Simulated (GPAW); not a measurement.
# Optical spectrum of CdS (Greenockite), level by level, part 2 of 2

Aim: to see which settings the spectrum of CdS (Greenockite) depends on, and what each costs. The cell comes from an older database entry, whose edges can differ from later determinations, mostly by under a per cent.

GPAW 26.7.0; DFT, LDA, plane-wave PAW (GPAW data sets), scalar-relativistic, RPA, optical limit.

So far, electronic dielectric constant ε∞, mean over x, y and z (by symmetry where fewer were run): step 4 (dielectric function, RPA) 6.43.

The database entry behind the starting cell differs from later determinations by our own check (about 0.35 % long), so it need not match the best structure at ambient conditions.

### Step 8. ALDA kernel

The adiabatic LDA kernel adds short-range exchange and correlation to the response; in crystals it binds no excitons.

This step: DFT, LDA, plane-wave PAW (GPAW data sets), scalar-relativistic, linear-response TDDFT with the ALDA kernel, optical limit (GPAW 26.7.0).

df.py reads:

```python
from gpaw.response.df import DielectricFunction

df = DielectricFunction('full.gpw', frequencies={'type': 'nonlinear', 'domega0': 0.03, 'omega2': 8},
                        ecut=50,
                        eta=0.15,
                        nbands=66,
                        txt='df.txt')
for direction in ['x']:
    df.get_dielectric_function(xc='ALDA', direction=direction, filename=f'df_{direction}.csv')
```

Run with:

```bash
$ OMP_NUM_THREADS=1 python df.py
```

Numbers of over 12 decimals in the logs are rounded to 6 here.

The program printed:

```text
Using integrator: PointIntegrator
NonLinearFrequencyDescriptor(from 0.000 to 46.548 eV, 456 points)
Nonperiodic BCs:  [False False False]
Using integrator: PointIntegrator
NonLinearFrequencyDescriptor(from 0.000 to 46.548 eV, 456 points)
Nonperiodic BCs:  [False False False]

Calculating chi0 body with:
    Ground state adapter containing:
    Number of spins: 1
    Number of kpoints: 864
    Number of irreducible kpoints: 100
    Number of completely occupied states: 18
    Number of partially occupied states: 18

    Linear response parametrization:
    q_c: [0.0, 0.0, 0.0]
[...]
Calculating chi0 optical extensions with:
    Ground state adapter containing:
    Number of spins: 1
    Number of kpoints: 864
    Number of irreducible kpoints: 100
    Number of completely occupied states: 18
    Number of partially occupied states: 18

    Linear response parametrization:
    Number of frequency points: 456
    Planewave cutoff: 50.0
    Number of bands: 66
    Number of planewaves: 97
    Broadening (eta): 0.15
Integrating chi0 head and wings.

Symmetries of q_c:
    Direct symmetries (Uq -> q): 6
    Indirect symmetries (TUq -> q): 6
In total 12 allowed symmetries.

100 groups of equivalent kpoints. 88.425926% reduction.

Integral kind: spectral function wings
```

Wall time 75 s (1 thread of Arm Neoverse V2, shared host); peak memory 0.98 GiB.

This step gave:

| Quantity | Value |
| --- | --- |
| electronic dielectric constant ε∞ along x | 6.710 |
| main peak of Im epsilon, first axis | 4.494 eV |
| centre of weight of the strongest loss peak in the window | 16.65 eV |

The Im ε has structure finer than the step of the table below, so its rows give means over 1 eV, whole bins alone (the curve runs from 0 to 29.5 eV). Peaks (eV: height): base run 4.5: 6.15, 5.1: 5.96, 6.6: 5.69; ALDA kernel 4.5: 6.53, 5.1: 6.18, 6.5: 5.89.

The runs together. The Im ε by photon energy; means over each step:

```
photon energy (eV)  base run  ALDA kernel
                 1     0.907        0.953
                 2      1.77         1.92
                 3      2.70         3.05
                 4      5.13         5.70
                 5      5.42         5.65
                 6      4.96         5.13
                 7      4.90         5.06
                 8      4.52         4.59
                 9      2.73         2.73
                10      1.85         1.89
                11      1.53         1.58
                12      1.17         1.14
                13     0.889        0.887
                14     0.860        0.877
                15     0.685        0.680
                16     0.562        0.564
                17     0.529        0.527
                18     0.480        0.476
                19     0.471        0.473
                20     0.425        0.439
                21     0.406        0.412
                22     0.362        0.370
                23     0.319        0.325
                24     0.298        0.298
                25     0.290        0.281
                26     0.289        0.265
                27     0.255        0.229
                28     0.220        0.197
```

ε∞ along x goes from 6.40 to 6.71 and the centre of weight of the strongest loss peak goes from 16.4 to 16.7 eV, at about the same cost with the bands' step included (this step alone took 75 s, against 68 s). The two runs hold different numbers of directions, so their times don't compare closely.

### Step 9. Fewer bands

How many empty bands does the window need?

This step: DFT, LDA, plane-wave PAW (GPAW data sets), scalar-relativistic, RPA, optical limit (GPAW 26.7.0).

df.py reads:

```python
from gpaw.response.df import DielectricFunction

df = DielectricFunction('full.gpw', frequencies={'type': 'nonlinear', 'domega0': 0.03, 'omega2': 8},
                        ecut=50,
                        eta=0.15,
                        nbands=34,
                        txt='df.txt')
for direction in ['x']:
    df.get_dielectric_function(xc='RPA', direction=direction, filename=f'df_{direction}.csv')
```

Run with:

```bash
$ OMP_NUM_THREADS=1 python df.py
```

The program printed:

```text
Using integrator: PointIntegrator
NonLinearFrequencyDescriptor(from 0.000 to 28.002 eV, 382 points)
Nonperiodic BCs:  [False False False]
Using integrator: PointIntegrator
NonLinearFrequencyDescriptor(from 0.000 to 28.002 eV, 382 points)
Nonperiodic BCs:  [False False False]

Calculating chi0 body with:
    Ground state adapter containing:
    Number of spins: 1
    Number of kpoints: 864
    Number of irreducible kpoints: 100
    Number of completely occupied states: 18
    Number of partially occupied states: 18

    Linear response parametrization:
    q_c: [0.0, 0.0, 0.0]
[...]
Calculating chi0 optical extensions with:
    Ground state adapter containing:
    Number of spins: 1
    Number of kpoints: 864
    Number of irreducible kpoints: 100
    Number of completely occupied states: 18
    Number of partially occupied states: 18

    Linear response parametrization:
    Number of frequency points: 382
    Planewave cutoff: 50.0
    Number of bands: 34
    Number of planewaves: 97
    Broadening (eta): 0.15
Integrating chi0 head and wings.

Symmetries of q_c:
    Direct symmetries (Uq -> q): 6
    Indirect symmetries (TUq -> q): 6
In total 12 allowed symmetries.

100 groups of equivalent kpoints. 88.425926% reduction.

Integral kind: spectral function wings
```

Wall time 27 s (1 thread); peak memory 0.44 GiB.

Read-outs, printed or worked out from the files:

```
electronic dielectric constant ε∞ along x : 6.318
main peak of Im epsilon, first axis       : 4.510 eV
```

The runs together. The Im ε by photon energy; read off at these points:

| photon energy (eV) | base run | fewer bands |
| --- | --- | --- |
| 0.0 | 0 | 0 |
| 1.0 | 0.973 | 0.974 |
| 2.0 | 1.93 | 1.94 |
| 3.0 | 2.42 | 2.42 |
| 4.0 | 5.25 | 5.24 |
| 4.5 | 6.13 | 6.10 |
| 5.0 | 5.50 | 5.44 |
| 5.1 | 5.90 | 5.83 |
| 6.0 | 5.16 | 4.98 |
| 6.6 | 5.69 | 5.39 |
| 7.0 | 4.56 | 4.31 |
| 7.7 | 5.13 | 4.88 |
| 8.0 | 4.87 | 4.77 |
| 9.0 | 2.73 | 2.78 |
| 10.0 | 1.80 | 1.91 |
| 11.0 | 1.54 | 1.63 |
| 12.0 | 1.10 | - |
| 13.0 | 0.857 | - |
| 14.0 | 0.939 | - |
| 15.0 | 0.679 | - |
| 16.0 | 0.551 | - |
| 17.0 | 0.523 | - |
| 18.0 | 0.466 | - |
| 19.0 | 0.468 | - |
| 20.0 | 0.420 | - |
| 21.0 | 0.405 | - |
| 22.0 | 0.361 | - |
| 23.0 | 0.312 | - |
| 24.0 | 0.302 | - |
| 25.0 | 0.292 | - |
| 26.0 | 0.294 | - |
| 27.0 | 0.252 | - |
| 28.0 | 0.214 | - |
| 29.0 | 0.215 | - |

ε∞ along x goes from 6.40 to 6.32, at about the same cost with the bands' step included (this step alone took 27 s, against 68 s). The two runs hold different numbers of directions, so their times don't compare closely.

### Step 10. Cost and result

Missteps, static runs and runs along another axis are left out of this table.

Times include the step that made the bands; memory is that of the last step alone.

Times are for 1 thread of Arm Neoverse V2, shared host. Results by setting:

| no. | run | electronic dielectric constant ε∞ along x | time | memory (GiB) |
| --- | --- | --- | --- | --- |
| 1 | dielectric function, RPA | 6.398 | 13 min | 0.46 |
| 2 | tetrahedron sum | 7.702 | 13 min | 0.47 |
| 3 | long-range kernel, α = 0.5 with scissors of 1 eV | 6.208 | 13 min | 0.46 |
| 4 | ALDA kernel | 6.710 | 13 min | 0.98 |
| 5 | fewer bands | 6.318 | 12 min | 0.44 |

### Step 11. What came out

```yaml
electronic_dielectric_constant_eps_infinity_mean_over_x_y_and_z_by_symmetry_where_fewer_were_run_rpa: 6.43
centre_of_weight_of_the_strongest_loss_peak_in_the_window_first_axis: 16.4 eV
```

**Reading.** ε∞, missteps apart, moves most in “tetrahedron sum, E ∥ x” (+20 %), “ALDA kernel, E ∥ x” (+5 %) and “long-range kernel, α = 0.5 with scissors of 1 eV, E ∥ x” (-3 %). On the mesh the gap is 0.89 eV and the least direct gap 0.89 eV. Across the runs of step 10 the electronic dielectric constant ε∞ along x runs from 6.21 (long-range kernel, α = 0.5 with scissors of 1 eV) to 7.70 (tetrahedron sum). In the base spectrum excitons and phonon-assisted transitions are missing; LDA gaps are as a rule too small, which pulls the onset down and ε∞ up. Long-range and bootstrap kernels model the attraction of electron and hole only roughly. The curves end at 29 eV, about where the summed bands run out. In this version of GPAW the matrix elements of the optical limit are incomplete, which can lower ε − 1 by up to a tenth where first-row anions or d states rule, and shift it by more in d metals. In the base run the sum runs over mesh points 0.16 Å⁻¹ apart with no interpolation, so peaks are partly noise of the mesh; over so small a direct gap single mesh points weigh heavily, so ε∞, n and their changes from run to run can be far off.

[Machine, clock and banner lines and Python warnings are left out of the logs.]

[Logs are printed without paths, hosts, clocks, repeated set-up lines and the standing remarks that a program may print on its own settings, such as how far it seeks lower states.]

[Hosts, paths, dates, database ids (printed as entryN), source tags and the programs' standing remarks are cut or masked in the printed files.]
